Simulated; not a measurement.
## Charge state +1 of H_i (bond centre, by Cl) in NaCl (Fm-3m)

How does the lattice of NaCl (Fm-3m) respond to H_i (bond centre, by Cl) at charge +1, and which states lie at the filling edge? The model is a cell of 54 host atoms with 1 H put in.

Calculated with an electronic-structure code; plane-wave PAW DFT, PBEsol; relaxation and single points of a defect supercell at fixed charge in a uniform background.

**1. Starting point**

The cell holds 55 atoms: 27 Na, 27 Cl and 1 H. Cell: a = 11.883 Å, b = 11.883 Å, c = 11.883 Å, α = 60.0°, β = 60.0°, γ = 60.0°. It derives from NaCl (space group Fm-3m). Nearest the centre at fractional (0.417, 0.583, 0.583): H55 at 0.00 Å, Cl28 at 1.40 Å, Na35 at 1.40 Å, Na51 at 3.13 Å, Na47 at 3.13 Å, Na29 at 3.13 Å, Na33 at 3.13 Å, Cl16 at 3.13 Å. The cell carries charge +1.

Known beforehand: the electronic dielectric constant, 2.56, and the static one, 6.02, from a response run on this crystal (DFPT, PBEsol) at that run's own cell.

The cell's shortest repeat is 11.9 Å.

**2. Relaxation, PBEsol**

Random displacements of about 0.05 Å break the site symmetry at the start, so that the relaxation can reach a distorted minimum if there is one. Forces are taken at one point at (¼, ¼, ¼). The cell holds 1 electron fewer than the neutral one, with a uniform background that keeps it neutral on the whole.

File qp1.relax/input.yaml:

```yaml
crystal:
  lattice:
    - [0.0, 8.4028819, 8.4028819]
    - [8.4028819, 0.0, 8.4028819]
    - [8.4028819, 8.4028819, 0.0]
  atoms:
    - { symbol: Na, position: [0.0, 0.0, 0.0] }
    - { symbol: Cl, position: [0.16666667, 0.16666667, 0.16666667] }
    - { symbol: Na, position: [0.0, 0.0, 0.33333333] }
    - { symbol: Cl, position: [0.16666667, 0.16666667, 0.5] }
    - { symbol: Na, position: [0.0, 0.0, 0.66666667] }
    - { symbol: Cl, position: [0.16666667, 0.16666667, 0.83333333] }
    - { symbol: Na, position: [0.0, 0.33333333, 0.0] }
    - { symbol: Cl, position: [0.16666667, 0.5, 0.16666667] }
    - { symbol: Na, position: [0.0, 0.33333333, 0.33333333] }
    - { symbol: Cl, position: [0.16666667, 0.5, 0.5] }
    - { symbol: Na, position: [0.0, 0.33333333, 0.66666667] }
    - { symbol: Cl, position: [0.16666667, 0.5, 0.83333333] }
    - { symbol: Na, position: [0.0, 0.66666667, 0.0] }
    - { symbol: Cl, position: [0.16666667, 0.83333333, 0.16666667] }
    - { symbol: Na, position: [0.0, 0.66666667, 0.33333333] }
    - { symbol: Cl, position: [0.16666667, 0.83333333, 0.5] }
    - { symbol: Na, position: [0.0, 0.66666667, 0.66666667] }
    - { symbol: Cl, position: [0.16666667, 0.83333333, 0.83333333] }
    - { symbol: Na, position: [0.33333333, 0.0, 0.0] }
    - { symbol: Cl, position: [0.5, 0.16666667, 0.16666667] }
    - { symbol: Na, position: [0.33333333, 0.0, 0.33333333] }
    - { symbol: Cl, position: [0.5, 0.16666667, 0.5] }
    - { symbol: Na, position: [0.33333333, 0.0, 0.66666667] }
    - { symbol: Cl, position: [0.5, 0.16666667, 0.83333333] }
    - { symbol: Na, position: [0.33333333, 0.33333333, 0.0] }
    - { symbol: Cl, position: [0.5, 0.5, 0.16666667] }
    - { symbol: Na, position: [0.33333333, 0.33333333, 0.33333333] }
    - { symbol: Cl, position: [0.5, 0.5, 0.5] }
    - { symbol: Na, position: [0.33333333, 0.33333333, 0.66666667] }
    - { symbol: Cl, position: [0.5, 0.5, 0.83333333] }
    - { symbol: Na, position: [0.33333333, 0.66666667, 0.0] }
    - { symbol: Cl, position: [0.5, 0.83333333, 0.16666667] }
    - { symbol: Na, position: [0.33333333, 0.66666667, 0.33333333] }
    - { symbol: Cl, position: [0.5, 0.83333333, 0.5] }
    - { symbol: Na, position: [0.33333333, 0.66666667, 0.66666667] }
    - { symbol: Cl, position: [0.5, 0.83333333, 0.83333333] }
    - { symbol: Na, position: [0.66666667, 0.0, 0.0] }
    - { symbol: Cl, position: [0.83333333, 0.16666667, 0.16666667] }
    - { symbol: Na, position: [0.66666667, 0.0, 0.33333333] }
    - { symbol: Cl, position: [0.83333333, 0.16666667, 0.5] }
    - { symbol: Na, position: [0.66666667, 0.0, 0.66666667] }
    - { symbol: Cl, position: [0.83333333, 0.16666667, 0.83333333] }
    - { symbol: Na, position: [0.66666667, 0.33333333, 0.0] }
    - { symbol: Cl, position: [0.83333333, 0.5, 0.16666667] }
    - { symbol: Na, position: [0.66666667, 0.33333333, 0.33333333] }
    - { symbol: Cl, position: [0.83333333, 0.5, 0.5] }
    - { symbol: Na, position: [0.66666667, 0.33333333, 0.66666667] }
    - { symbol: Cl, position: [0.83333333, 0.5, 0.83333333] }
    - { symbol: Na, position: [0.66666667, 0.66666667, 0.0] }
    - { symbol: Cl, position: [0.83333333, 0.83333333, 0.16666667] }
    - { symbol: Na, position: [0.66666667, 0.66666667, 0.33333333] }
    - { symbol: Cl, position: [0.83333333, 0.83333333, 0.5] }
    - { symbol: Na, position: [0.66666667, 0.66666667, 0.66666667] }
    - { symbol: Cl, position: [0.83333333, 0.83333333, 0.83333333] }
    - { symbol: H, position: [0.416667, 0.583333, 0.583333] }
  host:
    repeats: [3, 3, 3]
    atoms:
      - { symbol: Na, position: [0.0, 0.0, 0.0] }
      - { symbol: Cl, position: [0.5, 0.5, 0.5] }
total_charge: 1
basis:
  ecutwfc: 420
  xc_grid: 2
hamiltonian:
  xc: pbesol
  pseudopotentials: { kind: paw, paw: { folder: soft_1 }, xc_functional: pbe }
kpoints:
  mp_grid: { grid: [1, 1, 1], shift: [0.25, 0.25, 0.25] }
scf:
  occupations: { method: fixed }
  max_iter: 80
output:
  forces: true
  charged_corrections:
    epsilon: 2.56
    static_epsilon: 6.02
    defect_position: [0.416667, 0.583333, 0.583333]
relax:
  f_tol: 0.02
  max_steps: 80
  random_displacement: { amplitude: 0.05, seed: 5133 }
checkpoint:
  write: "../qp1.relax.run"
  compress: false
  write_wavefunctions: true
  write_every: 100000
```

Started as:

```sh
> dft run input.yaml --threads 4 --pin off --max-ram 7536MiB --backend cpu --events-out ev --progress --plain --runs-dir out
```

Numbers of over 12 decimals in the logs are rounded to 6 here.

What it wrote:

```text
[... repeated set-up lines and file paths are left out, and long positions are rounded to six places ...]
Engine: dft, x86_64-unknown-linux-gnu
Pseudopotentials: kind: paw
Pseudopotential: Na, paw, valence charge 9, recommended cutoff 420 eV (normal), soft_1/Na.paw
Pseudopotential: Cl, paw, valence charge 7, recommended cutoff 420 eV (normal), soft_1/Cl.paw
Pseudopotential: H, paw, valence charge 1, recommended cutoff 420 eV (normal), soft_1/H.paw
Functional definition: PBEsol
  exchange = pbesol_x
  correlation = pbesol_c
Crystal: 55 atoms, lattice volume = 1186.628 Å³
Basis set: ecut = 420 eV, 23289 PW (Γ), exchange–correlation on 160×160×160 points (8 copies of the dense FFT grid, shifted against one another)
Bands: 271, of which v1, the nominal top of the filled ones, is band 216 counted from 1 (215 counted from 0)
Symmetry: 1 space group operations
k-points: 1
Non-local potential: Na, projectors of the file, l = 0: 3, l = 1: 2, l = 2: 1
Non-local potential: Cl, projectors of the file, l = 0: 2, l = 1: 2, l = 2: 1
Non-local potential: H, projectors of the file, l = 0: 2, l = 1: 1
PAW form: soft (Blöchl's): semilocal exchange-correlation on the pseudo side does not see the compensation charge
PAW frozen core: Na, regenerated for the run's functional, and the local potential with it (the file was generated under x = pbe(κ = 0.804, μ = 0.219515), c = pbe(β = 0.066725))
PAW frozen core: Cl, regenerated for the run's functional, and the local potential with it (the file was generated under x = pbe(κ = 0.804, μ = 0.219515), c = pbe(β = 0.066725))
PAW one-centre angular grid: Na, 110 points (default); XC on 64 Gauss nodes
PAW one-centre angular grid: Cl, 110 points (default); XC on 64 Gauss nodes
PAW one-centre angular grid: H, 110 points (default); XC on 64 Gauss nodes
Initial density: superposition of atomic densities (chi_scale 0.1, normalization cell, long waves kept (reshape's long-wave potential 0.03 eV rms))
Initial wavefunctions: pseudopotential atomic-orbital guess
Functional: x = pbesol(κ = 0.804, μ = 0.123457), c = pbesol(β = 0.046)
SCF iter   1: F=—  HF=-68633.433973 eV  |F-HF|=—  |Δ(HF+E_count)|=         —  Δρ=7.81e-2  dr2=6.13e1  ethr=3.10e-3  ⟨swp⟩=5.0  Hψ=781  notcnv=0  defer=53
preconditioner: auto → Resta (q_TF=auto, 2.305 Å⁻¹)  ε∞=2.9  [insulator: Δε(μ)=3.966 eV  Ē_g=11.513 eV  n_scr=258 (ndim 8)  ℏωp=15.8 eV  f_vac=0.000  ε∞_Penn≈2.9]
SCF iter   2: F=—  HF=-68607.204441 eV  |F-HF|=—  |Δ(HF+E_count)|=    2.62e1  Δρ=2.50e-2  dr2=9.55e0  ethr=3.10e-3  ⟨swp⟩=3.0  Hψ=513  notcnv=0  defer=53
SCF iter   3: F=—  HF=-68603.263698 eV  |F-HF|=—  |Δ(HF+E_count)|=    3.94e0  Δρ=7.75e-3  dr2=1.07e0  ethr=2.21e-3  ⟨swp⟩=3.0  Hψ=478  notcnv=0  defer=53
SCF iter   4: F=—  HF=-68602.919731 eV  |F-HF|=—  |Δ(HF+E_count)|=   3.44e-1  Δρ=1.26e-3  dr2=2.58e-2  ethr=2.48e-4  ⟨swp⟩=3.0  Hψ=379  notcnv=0  defer=53
SCF iter   5: F=—  HF=-68602.931544 eV  |F-HF|=—  |Δ(HF+E_count)|=   1.18e-2  Δρ=6.39e-4  dr2=3.70e-3  ethr=5.96e-6  ⟨swp⟩=3.0  Hψ=587  notcnv=0  defer=53
SCF iter   6: F=—  HF=-68602.933285 eV  |F-HF|=—  |Δ(HF+E_count)|=   1.74e-3  Δρ=8.37e-5  dr2=8.83e-5  ethr=8.57e-7  ⟨swp⟩=3.0  Hψ=490  notcnv=0  defer=53
SCF iter   7: F=—  HF=-68602.933446 eV  |F-HF|=—  |Δ(HF+E_count)|=   1.60e-4  Δρ=2.59e-5  dr2=6.00e-6  ethr=2.31e-9  ⟨swp⟩=5.0  Hψ=916  notcnv=0
SCF iter   8: F=-68602.933450 eV  HF=-68602.933450 eV  |F-HF|=9.39e-8  |Δ(HF+E_count)|=   3.58e-6  Δρ=5.53e-6  dr2=4.33e-7  ethr=1.39e-9  ⟨swp⟩=3.0  Hψ=822  notcnv=0
SCF 1 converged in 8 iterations: F = -68602.933450 eV  dr2 = 4.33e-7
  greatest PAW one-centre occupation: 0.999 electrons in one spin orbital (limit 2), on the Na atom at site 14 (counted from 0), in its partial waves of l = 0
relax step   1: F+E_penalty+E_count = -68602.93344963 eV  Δ(F+E_penalty+E_count) = +0.000e0 eV  max|allowed force component| = 6.105e0 eV/Å  Δτ_max = 0.0000 Å  (8 SCF iters, dr2 threshold 1.00e-5 eV, accepted)
[... the SCF cycles and remarks between the steps are left out from here to the last step ...]
relax step   2: F+E_penalty+E_count = -68604.19601836 eV  Δ(F+E_penalty+E_count) = -1.263e0 eV  max|allowed force component| = 3.982e0 eV/Å  Δτ_max = 0.1946 Å  (5 SCF iters, dr2 threshold 1.00e-4 eV, accepted)
relax step   3: F+E_penalty+E_count = -68604.83682715 eV  Δ(F+E_penalty+E_count) = -6.408e-1 eV  max|allowed force component| = 1.143e0 eV/Å  Δτ_max = 0.1637 Å  (5 SCF iters, dr2 threshold 1.00e-4 eV, accepted)
relax step   4: F+E_penalty+E_count = -68605.06466319 eV  Δ(F+E_penalty+E_count) = -2.278e-1 eV  max|allowed force component| = 3.655e-1 eV/Å  Δτ_max = 0.1949 Å  (4 SCF iters, dr2 threshold 1.00e-4 eV, accepted)
relax step   5: F+E_penalty+E_count = -68605.15362783 eV  Δ(F+E_penalty+E_count) = -8.896e-2 eV  max|allowed force component| = 4.487e-1 eV/Å  Δτ_max = 0.1952 Å  (5 SCF iters, dr2 threshold 1.10e-5 eV, accepted)
relax step   6: F+E_penalty+E_count = -68605.23069478 eV  Δ(F+E_penalty+E_count) = -7.707e-2 eV  max|allowed force component| = 4.171e-1 eV/Å  Δτ_max = 0.2000 Å  (5 SCF iters, dr2 threshold 2.06e-5 eV, accepted)
relax step   7: F+E_penalty+E_count = -68605.32843814 eV  Δ(F+E_penalty+E_count) = -9.774e-2 eV  max|allowed force component| = 3.582e-1 eV/Å  Δτ_max = 0.1954 Å  (4 SCF iters, dr2 threshold 1.00e-4 eV, accepted)
relax step   8: F+E_penalty+E_count = -68605.45956465 eV  Δ(F+E_penalty+E_count) = -1.311e-1 eV  max|allowed force component| = 2.165e-1 eV/Å  Δτ_max = 0.1980 Å  (5 SCF iters, dr2 threshold 9.46e-5 eV, accepted)
relax step   9: F+E_penalty+E_count = -68605.57064590 eV  Δ(F+E_penalty+E_count) = -1.111e-1 eV  max|allowed force component| = 2.857e-1 eV/Å  Δτ_max = 0.1957 Å  (5 SCF iters, dr2 threshold 1.71e-5 eV, accepted)
relax step  10: F+E_penalty+E_count = -68605.62967607 eV  Δ(F+E_penalty+E_count) = -5.903e-2 eV  max|allowed force component| = 8.689e-2 eV/Å  Δτ_max = 0.2000 Å  (5 SCF iters, dr2 threshold 2.98e-5 eV, accepted)
relax step  11: F+E_penalty+E_count = -68605.63542916 eV  Δ(F+E_penalty+E_count) = -5.753e-3 eV  max|allowed force component| = 4.862e-3 eV/Å  Δτ_max = 0.0841 Å  (6 SCF iters, dr2 threshold 6.98e-7 eV, accepted)
iter 1 solved again at ethr=1.97e-11 eV; its pass at ethr=3.10e-3 eV (dr2=8.51e-8 eV) is discarded
SCF iter   1: F=—  HF=-68605.635258 eV  |F-HF|=—  |Δ(HF+E_count)|=         —  Δρ=2.66e-6  dr2=8.58e-8  ethr=1.97e-11  ⟨swp⟩=2.0  Hψ=717  notcnv=0  defer=52
SCF iter   2: F=—  HF=-68605.635429 eV  |F-HF|=—  |Δ(HF+E_count)|=   1.71e-4  Δρ=1.22e-6  dr2=1.56e-8  ethr=1.97e-11  ⟨swp⟩=5.0  Hψ=975  notcnv=0
SCF iter   3: F=-68605.635429 eV  HF=-68605.635429 eV  |F-HF|=7.65e-9  |Δ(HF+E_count)|=   1.55e-8  Δρ=6.28e-7  dr2=4.10e-9  ethr=3.61e-12  ⟨swp⟩=2.0  Hψ=647  notcnv=0
SCF 12 converged in 3 iterations: F = -68605.635429 eV  dr2 = 4.10e-9
relax step  12: F+E_penalty+E_count = -68605.63542919 eV  Δ(F+E_penalty+E_count) = -2.298e-8 eV  max|allowed force component| = 4.967e-3 eV/Å  Δτ_max = 0.0000 Å  (3 SCF iters, accepted)
NSCF: frozen V_eff on 1 k-points
the band table was solved once a step of the walk had ended and its energy, with any forces and stress, was formed, with the checks that follow a solve (1315 applications of the Hamiltonian). They found nothing against the state; [...]
SCF converged after 3 iterations
Free energy (F): -68605.635429 eV
Harris-Foulkes:  -68605.635429 eV  (|F-HF|=7.65e-9)
Internal energy: -68605.635429 eV  (E = F + TS)
E sigma→0 (E₀):  -68605.635429 eV
Fermi energy:    1.184304 eV
--- Per-component energies (eV) ---
  E_band       = -6268.442442
  E_kinetic    = 7209.015112
  E_local      = -45135.138513  (includes V_loc(G=0)·N_el)
  E_nonlocal   = 8380.223218
  E_hartree    = 15216.476533
  E_xc         = -3876.426742
  E_vxc        = -4431.976024  (∫ρ·V_xc dr)
  E_paw        = -24979.870832  (= ΣΔE_a)
  E_vpaw       = -2723.522274  (= ΣTr[D̂ρ^β])
  E_aug_tail   = 0.002945  (compensation charges beyond the density's cutoff)
  E_ewald      = -25423.511553
  E_core_change = 3.594402  (= ΣΔE_core)
  E_smearing   = -0.000000  (= −TS)
  E_closure    = 0.000000  (closes the sum)
  E_deformation_potential = 10.236848  (in the stress; not in F)
  Σ components = -68605.635429   (vs F -68605.635429, Δ=0.00e0)
--- Forces (eV/Å), atoms counted from 1 ---
  atom   1  Na    -0.00083179     0.00035085    -0.00042463
  atom   2  Cl    -0.00011863     0.00027614    -0.00001410
  [... 9 atoms left out ...]
  atom  12  Cl     0.00030815    -0.00001536    -0.00130295
  [... 15 atoms left out ...]
  atom  28  Cl     0.00377840    -0.00322475     0.00416548
  atom  29  Na    -0.00093838     0.00004605     0.00104224
  atom  30  Cl     0.00025429    -0.00024777     0.00101421
  [... 2 atoms left out ...]
  atom  33  Na    -0.00011691     0.00117438     0.00001130
  atom  34  Cl     0.00055170     0.00354815     0.00115715
  atom  35  Na    -0.00093230     0.00044239    -0.00280770
  [... 11 atoms left out ...]
  atom  47  Na     0.00024573    -0.00124968     0.00019878
  [... 3 atoms left out ...]
  atom  51  Na    -0.00342360     0.00020929     0.00043501
  [... 3 atoms left out ...]
  atom  55  H      0.00474875    -0.00051789     0.00496745
  max |Σ_I F_I| component: 4.01e-6 eV/Å
--- Charged-cell corrections in eV (Makov–Payne, q = +1.000 e, ε = 6.020) ---
  F (periodic)     = -68605.635429  (uncorrected; the corrections below are reported, never added to it)
  E_corr1          = +0.326282  (monopole, q²α_M/2εL)
  F Makov-Payne    = -68605.309147  (F + E_corr1; no measured alignment; for a localised charge, not one spread in a band: unchecked)
  no potential alignment in this run, which stands beside a crystal: run the host's input off dft write-host-input, and read the two finished runs by dft place-levels (neither reads a slab, a wire or a sheet, whose cell leaves a vacuum)
--- Band table (eV) ---
  k-point 0: bands = ["-47.5535", "-47.5533", "-47.4895", "-47.4893", [... 263 left out ...] "10.9791", "11.0694", "11.0989", "11.1156"]
--- Relaxed structure (12 steps of the walk, 12 accepted, 0 SCFs on fresh bases) ---
  F+E_penalty+E_count = -68605.63542919 eV   max|allowed force component| = 4.967e-3 eV/Å
  atoms:
    - { symbol: Na, position: [-0.001348, 0.002631, 0.001343] }
    - { symbol: Cl, position: [0.164865, 0.163169, 0.167456] }
    [... 9 atoms left out ...]
    - { symbol: Cl, position: [0.160436, 0.492503, 0.839436] }
    [... 15 atoms left out ...]
    - { symbol: Cl, position: [0.499035, 0.531620, 0.501808] }
    - { symbol: Na, position: [0.324343, 0.326002, 0.675617] }
    - { symbol: Cl, position: [0.494228, 0.500021, 0.835629] }
    [... 2 atoms left out ...]
    - { symbol: Na, position: [0.326243, 0.673785, 0.328889] }
    - { symbol: Cl, position: [0.498193, 0.796434, 0.500943] }
    - { symbol: Na, position: [0.297072, 0.665315, 0.702814] }
    [... 11 atoms left out ...]
    - { symbol: Na, position: [0.671254, 0.328776, 0.673882] }
    [... 3 atoms left out ...]
    - { symbol: Na, position: [0.700049, 0.665184, 0.299875] }
    [... 3 atoms left out ...]
    - { symbol: H, position: [0.498626, 0.663509, 0.501415] }
```

Elapsed: 74 s, on 4 threads of Intel Xeon Platinum 8375C at 2.90GHz (Ice Lake), shared host; peak memory 2 GiB.

The steps of the relaxation:

```tsv
step	energy less that of the first step (eV)	largest force component (eV/Å)
1	0.0000	6.1054
2	-1.2626	3.9819
3	-1.9034	1.1428
4	-2.1312	0.3655
5	-2.2202	0.4487
6	-2.2972	0.4171
7	-2.3950	0.3582
8	-2.5261	0.2165
9	-2.6372	0.2857
10	-2.6962	0.0869
11	-2.7020	0.0049
12	-2.7020	0.0050
```

The atoms that moved most (Å, from the sites as typed, ahead of the random displacement, the mean shift of all atoms taken out):

```tsv
atom	dx	dy	dz	length
H55	-0.011	0.001	1.362	1.362
Cl34	-0.299	-0.007	-0.325	0.442
Na35	0.296	-0.001	-0.316	0.433
Na51	-0.290	0.000	0.268	0.395
Cl28	0.284	0.007	0.257	0.383
Na29	0.017	0.000	-0.137	0.138
Na23	0.111	0.000	-0.039	0.118
Cl12	-0.009	-0.001	-0.116	0.116
```

The largest force component ends at 0.0050 eV/Å, within the tolerance of 0.02 eV/Å. The energy fell by 2.70 eV, counted from the randomly displaced start.

Neighbours of H55 at the end:

```tsv
atom	distance (Å)
Cl28	1.563
Cl34	1.574
Na35	2.394
Na51	2.394
Cl30	3.425
Cl46	3.426
Cl16	3.426
Cl32	3.427
Na33	3.481
Na47	3.482
```

Among the atoms that came to bonding distance: Cl34–H55 1.57 Å (from 3.13).

[end of part 1 of 2]

[Logs are printed without paths, hosts, clocks, repeated set-up lines and the standing remarks that a program may print on its own settings, such as how far it seeks lower states.]

[Hosts, paths, dates, database ids (printed as entryN), source tags and the programs' standing remarks are cut or masked in the printed files.]

[A defect's name tells the site on which it was built; relaxed atoms can leave that site.]

[For some hosts the program warned that the k-mesh of the response run may be too coarse for force constants and the static dielectric constant; such warnings are not shown here.]
